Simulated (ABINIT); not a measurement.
# CsBH4 (F-43m): G0W0 with ABINIT, start to end, part 2 of 3

How does a plane-wave GW calculation on CsBH4 (F-43m) run from the first input to the gap?

ABINIT 10.8.3; LDA and many-body steps on it, plane waves. Known limits of the many-body steps: not at the basis limit; no spin-orbit coupling; coarse k mesh.

So far. Step 2 (Ground state): The gap is direct, at (0.500, 0.500, 0.000).

**3. Bands along the symmetry lines**

Level of this step: DFT, LDA, plane waves, norm-conserving pseudopotentials (ABINIT).

The cheap functional maps the bands first; the places of the edges decide which points the dearer methods must see.

Contents of run.abi:

```
acell 3*1.0 Angstrom
rprim 
  0.000000000000 3.665985860000 3.665985860000
  3.665985860000 0.000000000000 3.665985860000
  3.665985860000 3.665985860000 0.000000000000
ntypat 3
znucl 55 5 1
natom 6
typat 1 2 3 3 3 3
xred 
  0.000000000000 0.000000000000 0.000000000000
  0.500000000000 0.500000000000 0.500000000000
  0.596621622500 0.596621622500 0.596621622500
  0.210135132500 0.596621622500 0.596621622500
  0.596621622500 0.596621622500 0.210135132500
  0.596621622500 0.210135132500 0.596621622500
pp_dirpath "pseudos"
pseudos "Cs.upf, B.upf, H.upf"
ecut 34
iscf -2
irdden 1
kptopt 0
nkpt 50
kpt 
  0.00000000 0.00000000 0.00000000
  -0.06250000 -0.06250000 0.00000000
  -0.12500000 -0.12500000 0.00000000
  -0.18750000 -0.18750000 0.00000000
  -0.25000000 -0.25000000 0.00000000
  -0.31250000 -0.31250000 0.00000000
  -0.37500000 -0.37500000 0.00000000
  -0.43750000 -0.43750000 0.00000000
  -0.50000000 -0.50000000 0.00000000
  -0.48437500 -0.48437500 0.03125000
  -0.46875000 -0.46875000 0.06250000
  -0.45312500 -0.45312500 0.09375000
  -0.43750000 -0.43750000 0.12500000
  -0.42187500 -0.42187500 0.15625000
  -0.40625000 -0.40625000 0.18750000
  -0.39062500 -0.39062500 0.21875000
  -0.37500000 -0.37500000 0.25000000
  -0.37500000 0.00000000 0.37500000
  -0.32812500 0.00000000 0.32812500
  -0.28125000 0.00000000 0.28125000
  -0.23437500 0.00000000 0.23437500
  -0.18750000 0.00000000 0.18750000
  -0.14062500 0.00000000 0.14062500
  -0.09375000 0.00000000 0.09375000
  -0.04687500 0.00000000 0.04687500
  0.00000000 0.00000000 0.00000000
  0.00000000 0.00000000 0.06250000
  0.00000000 0.00000000 0.12500000
  0.00000000 0.00000000 0.18750000
  0.00000000 0.00000000 0.25000000
  0.00000000 0.00000000 0.31250000
  0.00000000 0.00000000 0.37500000
  0.00000000 0.00000000 0.43750000
  -0.00000000 0.00000000 0.50000000
  -0.06250000 -0.03125000 0.46875000
  -0.12500000 -0.06250000 0.43750000
  -0.18750000 -0.09375000 0.40625000
  -0.25000000 -0.12500000 0.37500000
  -0.31250000 -0.15625000 0.34375000
  -0.37500000 -0.18750000 0.31250000
  -0.43750000 -0.21875000 0.28125000
  -0.50000000 -0.25000000 0.25000000
  -0.50000000 -0.28125000 0.21875000
  -0.50000000 -0.31250000 0.18750000
  -0.50000000 -0.34375000 0.15625000
  -0.50000000 -0.37500000 0.12500000
  -0.50000000 -0.40625000 0.09375000
  -0.50000000 -0.43750000 0.06250000
  -0.50000000 -0.46875000 0.03125000
  -0.50000000 -0.50000000 0.00000000
istwfk *1
nband 15
nbdbuf 2
tolwfr 1e-08
nstep 40
prtwf 0
prtvol 0
indata_prefix "in"
outdata_prefix "out"
tmpdata_prefix "tmp"
```

Run with:

```console
OMP_NUM_THREADS=1 mpirun -n 4 abinit run.abi > log
```

Numbers of over 12 decimals in the logs are rounded to 6 here.

The log of the run:

```text
.Version 10.8.3 of ABINIT. v10.8.2 released Aug 2026.

 Symmetries : space group F-4 3 m (#216); Bravais cF (face-center cubic)
[... echo of the input left out ...]
== DATASET  1 ==================================================================
-   mpi_nproc: 4, omp_nthreads: 1 (-1 if OMP is not activated)

--- !DatasetInfo
iteration_state: {dtset: 1, }
dimensions: {natom: 6, nkpt: 50, mband: 15, nsppol: 1, nspinor: 1, nspden: 1, mpw: 6346, }
cutoff_energies: {ecut:  34.0, pawecutdg:  -1.0, }
electrons: {nelect:   1.60000000E+01, charge:   0.00000000E+00, occopt:   1.00000000E+00, tsmear:   1.00000000E-02, }

 Real(R)+Recip(G) space primitive vectors, cartesian coordinates (Bohr,Bohr^-1):
 R(1)=  0.0000000  6.9277093  6.9277093  G(1)= -0.0721739  0.0721739  0.0721739
 R(2)=  6.9277093  0.0000000  6.9277093  G(2)=  0.0721739 -0.0721739  0.0721739
 R(3)=  6.9277093  6.9277093  0.0000000  G(3)=  0.0721739  0.0721739 -0.0721739
 Unit cell volume ucvol=  6.6496526E+02 bohr^3
 Angles (23,13,12)=  6.00000000E+01  6.00000000E+01  6.00000000E+01 degrees

 getcut: wavevector=  0.0000  0.0000  0.0000  ngfft=  54  54  54
         ecut(hartree)=     34.000   => boxcut(ratio)=   2.10055

--- Pseudopotential description ------------------------------------------------
- Cs Generated using ONCVPSP code by D. R. Hamann
- 55.00000   9.00000  201201                  znucl, zion, pspdat
12 -1012 3 -1 2328                            pspcod,pspxc,lmax,lloc,mmax
     nproj     2     2     2     2
  pspatm : epsatm=   21.68725381
         --- l  ekb(1:nproj) -->
             0    6.247599    0.778427
             1    6.343167    0.797067
             2    3.778962    0.917083
[...]
pspatm: atomic psp has been read  and splines computed

- B Generated using ONCVPSP code by D. R. Hamann
-  5.00000   3.00000  180309                  znucl, zion, pspdat
12 -1012 1 -1 1498                            pspcod,pspxc,lmax,lloc,mmax
     nproj     2     2     0     0
  pspatm : epsatm=    3.19369156
         --- l  ekb(1:nproj) -->
[...]
pspatm: atomic psp has been read  and splines computed

- H Generated using ONCVPSP code by D. R. Hamann
-  1.00000   1.00000  180309                  znucl, zion, pspdat
12 -1012 1 -1 1180                            pspcod,pspxc,lmax,lloc,mmax
     nproj     2     1     0     0
  pspatm : epsatm=    0.35439867
         --- l  ekb(1:nproj) -->
[...]
1   -0.275071
 pspatm: atomic psp has been read  and splines computed

--------------------------------------------------------------------------------

================================================================================
 prteigrs : about to open file out_EIG
 Non-SCF case, kpt    1 (  0.00000  0.00000  0.00000), residuals and eigenvalues=
  6.47E-09  8.44E-09  5.39E-09  6.06E-09  7.66E-09  5.56E-09  5.71E-09  9.30E-09
[...]
-7.5466E-01 -2.7975E-01 -2.7154E-01 -2.7154E-01 -2.6178E-01 -8.1128E-02
 -7.0417E-02 -7.0417E-02  1.2425E-01  2.1978E-01  2.5648E-01  2.6028E-01
[...]
--- !ResultsGS
iteration_state: {dtset: 1, }
comment   : Summary of ground state results
lattice_vectors:
- [  0.0000000,   6.9277093,   6.9277093, ]
- [  6.9277093,   0.0000000,   6.9277093, ]
- [  6.9277093,   6.9277093,   0.0000000, ]
lattice_lengths: [   9.79726,    9.79726,    9.79726, ]
lattice_angles: [ 60.000,  60.000,  60.000, ] # degrees, (23, 13, 12)
lattice_volume:   6.6496526E+02
convergence: {deltae:  0.000E+00, res2:  0.000E+00, residm:  9.969E-09, diffor:  0.000E+00, }
etotal    :  -2.87744645E+01
entropy   :   0.00000000E+00
fermie    :  -7.04169207E-02
cartesian_stress_tensor: null
pressure_GPa: null
xred      :
- [  0.0000E+00,   0.0000E+00,   0.0000E+00, Cs]
- [  5.0000E-01,   5.0000E-01,   5.0000E-01,  B]
- [  5.9662E-01,   5.9662E-01,   5.9662E-01,  H]
- [  2.1014E-01,   5.9662E-01,   5.9662E-01,  H]
- [  5.9662E-01,   5.9662E-01,   2.1014E-01,  H]
- [  5.9662E-01,   2.1014E-01,   5.9662E-01,  H]
cartesian_forces: null
force_length_stats: {min: null, max: null, mean: null, }

 Integrated electronic density in atomic spheres:
 ------------------------------------------------
 Atom  Sphere_radius  Integrated_density
[...]
================================================================================

 ----iterations are completed or convergence reached----

 Mean square residual over all n,k,spin=   71.509E-10; max=  99.688E-10
 reduced coordinates (array xred) for    6 atoms
[...]
0.596621622500      0.596621622500      0.210135132500
       0.596621622500      0.210135132500      0.596621622500

 cartesian coordinates (angstrom) at end:
    1      0.000000     0.000000     0.000000
    2      3.665986     3.665986     3.665986
    3      4.374413     4.374413     4.374413
    4      4.374413     2.957559     2.957559
    5      2.957559     2.957559     4.374413
    6      2.957559     4.374413     2.957559
 length scales=  1.889726125908  1.889726125908  1.889726125908 bohr
              =  1.000000000000  1.000000000000  1.000000000000 angstroms
 prteigrs : about to open file out_EIG
 Eigenvalues (hartree) for nkpt=  50  k points:
 kpt#   1, nband= 15, wtk=  1.00000, kpt=  0.0000  0.0000  0.0000 (reduced coord)
[...]
kpt#   2, nband= 15, wtk=  1.00000, kpt= -0.0625 -0.0625  0.0000 (reduced coord)
[...]
kpt#   3, nband= 15, wtk=  1.00000, kpt= -0.1250 -0.1250  0.0000 (reduced coord)
[...]
kpt#  49, nband= 15, wtk=  1.00000, kpt= -0.5000 -0.4687  0.0313 (reduced coord)
  -0.75466   -0.27968   -0.27288   -0.27162   -0.26024   -0.08118   -0.07091   -0.07042
   0.12506    0.22063    0.25317    0.26089    0.28243    0.29464    0.29653
 kpt#  50, nband= 15, wtk=  1.00000, kpt= -0.5000 -0.5000  0.0000 (reduced coord)
  -0.75466   -0.27975   -0.27154   -0.27154   -0.26178   -0.08113   -0.07042   -0.07042
   0.12425    0.21978    0.25648    0.26028    0.28323    0.29450    0.29450

== END DATASET(S) ==============================================================
================================================================================

 -outvars: echo values of variables after computation  --------
            nband          15
             nkpt          50
          spgroup         216
 [... the other variables as echoed above ...]

 Calculation completed.
```

Wall time 33 s (4 MPI ranks of Arm Neoverse V1, shared host); peak memory 0.36 GiB; 2.2 min of CPU time.

Numbers from this step:

- gap: 5.297 eV
- k of the valence top: -0.5, -0.4375, 0.0625
- k of the conduction bottom: -0.5, -0.5, 0
- least direct gap: 5.297 eV

The gap is 5.297 eV, as in the run before at this level.

The electronic bands at the labelled points (eV, zero at the top of the highest filled band; v1 is the highest filled band, c1 the lowest empty one):

| point | v4 | v3 | v2 | v1 | c1 | c2 | c3 | c4 |
| --- | --- | --- | --- | --- | --- | --- | --- | --- |
| Γ | -5.33 | -0.03 | -0.03 | -0.03 | 5.68 | 6.69 | 6.69 | 6.69 |
| halfway | -4.72 | -0.51 | -0.03 | -0.03 | 5.72 | 6.61 | 8.01 | 8.01 |
| X | -5.21 | -0.29 | 0.00 | 0.00 | 5.30 | 7.90 | 8.90 | 9.00 |
| halfway | -5.00 | -0.31 | -0.06 | -0.04 | 5.47 | 8.06 | 8.43 | 9.12 |
| U | -4.72 | -0.41 | -0.13 | -0.13 | 5.96 | 7.65 | 8.62 | 8.95 |
| jump to K | -4.72 | -0.41 | -0.13 | -0.13 | 5.96 | 7.65 | 8.62 | 8.95 |
| halfway | -4.53 | -0.56 | -0.24 | -0.06 | 6.37 | 6.82 | 7.23 | 8.11 |
| Γ | -5.33 | -0.03 | -0.03 | -0.03 | 5.68 | 6.69 | 6.69 | 6.69 |
| halfway | -4.61 | -0.44 | -0.16 | -0.16 | 6.38 | 6.71 | 7.25 | 7.25 |
| L | -4.24 | -0.82 | -0.28 | -0.28 | 6.93 | 7.32 | 8.57 | 8.57 |
| halfway | -4.46 | -0.62 | -0.25 | -0.16 | 6.68 | 7.02 | 8.64 | 8.78 |
| W | -4.67 | -0.35 | -0.33 | 0.00 | 6.43 | 6.80 | 8.68 | 8.87 |
| halfway | -4.88 | -0.31 | -0.18 | 0.00 | 5.64 | 7.96 | 8.21 | 9.25 |
| X | -5.21 | -0.29 | 0.00 | 0.00 | 5.30 | 7.90 | 8.90 | 9.00 |

**4. Empty states on the mesh, 2×2×2 mesh, 52 bands**

The sums over transitions need many empty states on a uniform mesh; this step solves for them.

Contents of run.abi:

```
acell 3*1.0 Angstrom
rprim 
  0.000000000000 3.665985860000 3.665985860000
  3.665985860000 0.000000000000 3.665985860000
  3.665985860000 3.665985860000 0.000000000000
ntypat 3
znucl 55 5 1
natom 6
typat 1 2 3 3 3 3
xred 
  0.000000000000 0.000000000000 0.000000000000
  0.500000000000 0.500000000000 0.500000000000
  0.596621622500 0.596621622500 0.596621622500
  0.210135132500 0.596621622500 0.596621622500
  0.596621622500 0.596621622500 0.210135132500
  0.596621622500 0.210135132500 0.596621622500
pp_dirpath "pseudos"
pseudos "Cs.upf, B.upf, H.upf"
ecut 34
ngkpt 2 2 2
nshiftk 1
shiftk 0 0 0
kptopt 1
chksymbreak 0
iscf -2
irdden 1
istwfk *1
nband 52
nbdbuf 4
tolwfr 1e-09
nstep 60
prtvol 0
indata_prefix "in"
outdata_prefix "out"
tmpdata_prefix "tmp"
```

The log of the run:

```text
.Version 10.8.3 of ABINIT. v10.8.2 released Aug 2026.

 Symmetries : space group F-4 3 m (#216); Bravais cF (face-center cubic)
[... echo of the input left out ...]
== DATASET  1 ==================================================================
-   mpi_nproc: 4, omp_nthreads: 1 (-1 if OMP is not activated)
-    --> not optimal distribution: autoparal keyword recommended in input file <--

--- !DatasetInfo
iteration_state: {dtset: 1, }
dimensions: {natom: 6, nkpt: 3, mband: 52, nsppol: 1, nspinor: 1, nspden: 1, mpw: 6346, }
cutoff_energies: {ecut:  34.0, pawecutdg:  -1.0, }
electrons: {nelect:   1.60000000E+01, charge:   0.00000000E+00, occopt:   1.00000000E+00, tsmear:   1.00000000E-02, }

 Real(R)+Recip(G) space primitive vectors, cartesian coordinates (Bohr,Bohr^-1):
 R(1)=  0.0000000  6.9277093  6.9277093  G(1)= -0.0721739  0.0721739  0.0721739
 R(2)=  6.9277093  0.0000000  6.9277093  G(2)=  0.0721739 -0.0721739  0.0721739
 R(3)=  6.9277093  6.9277093  0.0000000  G(3)=  0.0721739  0.0721739 -0.0721739
 Unit cell volume ucvol=  6.6496526E+02 bohr^3
 Angles (23,13,12)=  6.00000000E+01  6.00000000E+01  6.00000000E+01 degrees

 getcut: wavevector=  0.0000  0.0000  0.0000  ngfft=  54  54  54
         ecut(hartree)=     34.000   => boxcut(ratio)=   2.10055

--- Pseudopotential description ------------------------------------------------
- Cs Generated using ONCVPSP code by D. R. Hamann
- 55.00000   9.00000  201201                  znucl, zion, pspdat
12 -1012 3 -1 2328                            pspcod,pspxc,lmax,lloc,mmax
     nproj     2     2     2     2
  pspatm : epsatm=   21.68725381
         --- l  ekb(1:nproj) -->
             0    6.247599    0.778427
             1    6.343167    0.797067
             2    3.778962    0.917083
[...]
pspatm: atomic psp has been read  and splines computed

- B Generated using ONCVPSP code by D. R. Hamann
-  5.00000   3.00000  180309                  znucl, zion, pspdat
12 -1012 1 -1 1498                            pspcod,pspxc,lmax,lloc,mmax
     nproj     2     2     0     0
  pspatm : epsatm=    3.19369156
         --- l  ekb(1:nproj) -->
[...]
pspatm: atomic psp has been read  and splines computed

- H Generated using ONCVPSP code by D. R. Hamann
-  1.00000   1.00000  180309                  znucl, zion, pspdat
12 -1012 1 -1 1180                            pspcod,pspxc,lmax,lloc,mmax
     nproj     2     1     0     0
  pspatm : epsatm=    0.35439867
         --- l  ekb(1:nproj) -->
[...]
1   -0.275071
 pspatm: atomic psp has been read  and splines computed

--------------------------------------------------------------------------------

================================================================================
 prteigrs : about to open file out_EIG
 Non-SCF case, kpt    1 (  0.00000  0.00000  0.00000), residuals and eigenvalues=
  2.48E-10  5.89E-10  2.63E-10  4.37E-10  6.64E-10  2.54E-10  4.09E-10  9.30E-10
  7.33E-10  2.26E-10  3.26E-10  5.22E-10  1.84E-10  4.66E-10  7.92E-10  1.08E-10
  6.82E-10  9.65E-10  2.21E-10  2.08E-10  5.64E-10  3.51E-10  6.44E-10  8.55E-10
[...]
1.00E-09  4.55E-08  1.06E-06  7.91E-06
 -7.5550E-01 -2.6885E-01 -2.6641E-01 -2.6641E-01 -2.6641E-01 -7.1384E-02
 -7.1384E-02 -7.1384E-02  1.3815E-01  1.7559E-01  1.7559E-01  1.7559E-01
  2.2152E-01  2.2152E-01  2.7265E-01  4.3854E-01  4.3854E-01  4.3854E-01
[...]
7.5624E-01  7.6283E-01  7.6283E-01  7.6283E-01  7.8476E-01  7.8476E-01
  7.8476E-01  9.4599E-01  1.0050E+00  1.0050E+00  1.0050E+00  1.0119E+00
  1.0119E+00  1.0119E+00  1.0377E+00  1.0377E+00
 prteigrs : prtvol=0 or 1, do not print more k-points.

--- !ResultsGS
iteration_state: {dtset: 1, }
comment   : Summary of ground state results
lattice_vectors:
- [  0.0000000,   6.9277093,   6.9277093, ]
- [  6.9277093,   0.0000000,   6.9277093, ]
- [  6.9277093,   6.9277093,   0.0000000, ]
lattice_lengths: [   9.79726,    9.79726,    9.79726, ]
lattice_angles: [ 60.000,  60.000,  60.000, ] # degrees, (23, 13, 12)
lattice_volume:   6.6496526E+02
convergence: {deltae:  0.000E+00, res2:  0.000E+00, residm:  9.987E-10, diffor:  0.000E+00, }
etotal    :  -2.87744645E+01
entropy   :   0.00000000E+00
fermie    :  -7.04169207E-02
cartesian_stress_tensor: null
pressure_GPa: null
xred      :
- [  0.0000E+00,   0.0000E+00,   0.0000E+00, Cs]
- [  5.0000E-01,   5.0000E-01,   5.0000E-01,  B]
- [  5.9662E-01,   5.9662E-01,   5.9662E-01,  H]
- [  2.1014E-01,   5.9662E-01,   5.9662E-01,  H]
- [  5.9662E-01,   5.9662E-01,   2.1014E-01,  H]
- [  5.9662E-01,   2.1014E-01,   5.9662E-01,  H]
cartesian_forces: null
force_length_stats: {min: null, max: null, mean: null, }

 Integrated electronic density in atomic spheres:
 ------------------------------------------------
 Atom  Sphere_radius  Integrated_density
[...]
================================================================================

 ----iterations are completed or convergence reached----

 Mean square residual over all n,k,spin=   53.875E-11; max=  99.869E-11
 reduced coordinates (array xred) for    6 atoms
[...]
0.596621622500      0.596621622500      0.210135132500
       0.596621622500      0.210135132500      0.596621622500

 cartesian coordinates (angstrom) at end:
    1      0.000000     0.000000     0.000000
[...]
6      2.957559     4.374413     2.957559
 length scales=  1.889726125908  1.889726125908  1.889726125908 bohr
              =  1.000000000000  1.000000000000  1.000000000000 angstroms
 prteigrs : about to open file out_EIG
 Eigenvalues (hartree) for nkpt=   3  k points:
 kpt#   1, nband= 52, wtk=  0.12500, kpt=  0.0000  0.0000  0.0000 (reduced coord)
[...]
0.63899    0.64235    0.73846    0.75624    0.75624    0.76283    0.76283    0.76283
   0.78476    0.78476    0.78476    0.94599    1.00497    1.00497    1.00497    1.01192
   1.01192    1.01192    1.03773    1.03775
 prteigrs : prtvol=0 or 1, do not print more k-points.

== END DATASET(S) ==============================================================
================================================================================

 -outvars: echo values of variables after computation  --------
            nband          52
             nkpt           3
          spgroup         216
 [... the other variables as echoed above ...]

 Calculation completed.
```

Elapsed: 15 s, on 4 MPI ranks; peak memory 0.31 GiB; 59 s of CPU time.

This step gave:

```yaml
gap: 5.297 eV
k_of_the_valence_top: 0.5, 0.5, 0
k_of_the_conduction_bottom: 0.5, 0.5, 0
least_direct_gap: 5.297 eV
k_points_computed: 3
lowest_point_of_the_top_converged_band_above_the_valence_top: 27.76 eV
```

On this mesh the gap is 5.297 eV.

**5. Screening, 2×2×2 mesh, 48 bands, screening to 87.1 eV**

The RPA dielectric matrix is built and inverted for each q.

This step: RPA screening on LDA, plane waves, norm-conserving pseudopotentials.

run.abi: that of step 4 with these lines changed.

```diff
@@ -24,10 +24,11 @@
 chksymbreak 0
-iscf -2
-irdden 1
 istwfk *1
-nband 52
-nbdbuf 4
-tolwfr 1e-09
-nstep 60
-prtvol 0
+occopt 1
+irdwfk 1
+optdriver 3
+nband 48
+ecuteps 3.2
+inclvkb 2
+awtr 1
+symchi 1
 indata_prefix "in"
```

The log of the run:

```text
.Version 10.8.3 of ABINIT. v10.8.2 released Aug 2026.

 Symmetries : space group F-4 3 m (#216); Bravais cF (face-center cubic)
[... echo of the input left out ...]
== DATASET  1 ==================================================================
-   mpi_nproc: 4, omp_nthreads: 1 (-1 if OMP is not activated)

--- !DatasetInfo
iteration_state: {dtset: 1, }
dimensions: {natom: 6, nkpt: 3, mband: 48, nsppol: 1, nspinor: 1, nspden: 1, mpw: 6346, }
cutoff_energies: {ecut:  34.0, pawecutdg:  -1.0, }
electrons: {nelect:   1.60000000E+01, charge:   0.00000000E+00, occopt:   1.00000000E+00, tsmear:   1.00000000E-02, }

 SCREENING: Calculation of the susceptibility and dielectric matrices

 Based on a program developped by R.W. Godby, V. Olevano, G. Onida, and L. Reining.
 Incorporated in ABINIT by V. Olevano, G.-M. Rignanese, and M. Torrent.
.Using double precision arithmetic ; gwpc =  8

[... cell and pseudopotentials left out ...]
--------------------------------------------------------------------------------

 ==== K-mesh for the wavefunctions ====
 Number of points in the irreducible wedge :     3
[... list of points left out ...]
 Together with 24 symmetry operations and time-reversal symmetry
 yields     8 points in the full Brillouin Zone.

 ==== Q-mesh for the screening function ====
 Number of points in the irreducible wedge :     3
[... list of points left out ...]
 Together with 24 symmetry operations and time-reversal symmetry
 yields     8 points in the full Brillouin Zone.

 setmesh: FFT mesh size selected  =    36x   36x   36
          total number of points  =        46656

 vcoul_init : cutoff-mode = AUXILIARY_FUNCTION
 q-points for optical limit:   1
     1)      0.000010    0.000020    0.000030

- screening: taking advantage of time-reversal symmetry
- Maximum band index for partially occupied states nbvw = 8
- Remaining bands to be divided among processors   nbcw = 40
- Number of bands treated by each node ~10

 Number of electrons calculated from density =   16.0000; Expected =   16.0000
 average of density, n =  0.024061
 r_s =    2.1488
 omega_plasma =   14.9629 [eV]

 calculating chi0 at frequencies [eV] :
  1    0.000000E+00    0.000000E+00
  2    0.000000E+00    1.496291E+01

--------------------------------------------------------------------------------
  q-point number  1        q = ( 0.000000, 0.000000, 0.000000) [r.l.u.]
--------------------------------------------------------------------------------
[... chi0 elements left out ...]
 For q-point:  0.000010 0.000020 0.000030
  dielectric constant =   2.3553
  dielectric constant without local fields =   2.7402

  Average fulfillment of the sum rule on Im[epsilon] for q-point    1 :     57.63  [%]
[... wings left out ...]
  q-point number  2        q = ( 0.500000, 0.000000, 0.000000) [r.l.u.]
--------------------------------------------------------------------------------
[... chi0 elements left out ...]
  Average fulfillment of the sum rule on Im[epsilon] for q-point    2 :     71.59  [%]

 [... 1 further q-points ...]
```

It took 4.5 s on 4 MPI ranks; peak memory 0.68 GiB.

This step gave:

| Property | Result |
| --- | --- |
| ε∞ with local fields, on this mesh, along the program's q direction | 2.355 |
| the same without local fields | 2.740 |
| plasma frequency | 14.96 eV |
| plane waves in the screening matrix | 169 |

Local fields lower ε∞ by 14 %. On a Γ-centred mesh this coarse the value itself is usually too large, while a short band sum pulls it down.

[end of part 2 of 3]

[Paths, hosts, dates, memory and timing lines, banners, echoed tables and standing remarks are left out of the program output.]

[Logs are printed without paths, hosts, clocks, repeated set-up lines and the standing remarks that a program may print on its own settings, such as how far it seeks lower states.]

[Runs of the session that timed out or met a known fault of the program may be left out.]

[Hosts, paths, dates, database ids (printed as entryN), source tags and the programs' standing remarks are cut or masked in the printed files.]

[G0W0 gaps are taken among the corrected bands and points alone; a level outside them can change the order at an edge.]

[Where the unnamed code stands beside ABINIT at settings called matched, ABINIT's density can come from a denser mesh and the files from another edition; pairs whose starting gaps differed by over 0.03 eV were left out, so agreement reads better than it is.]
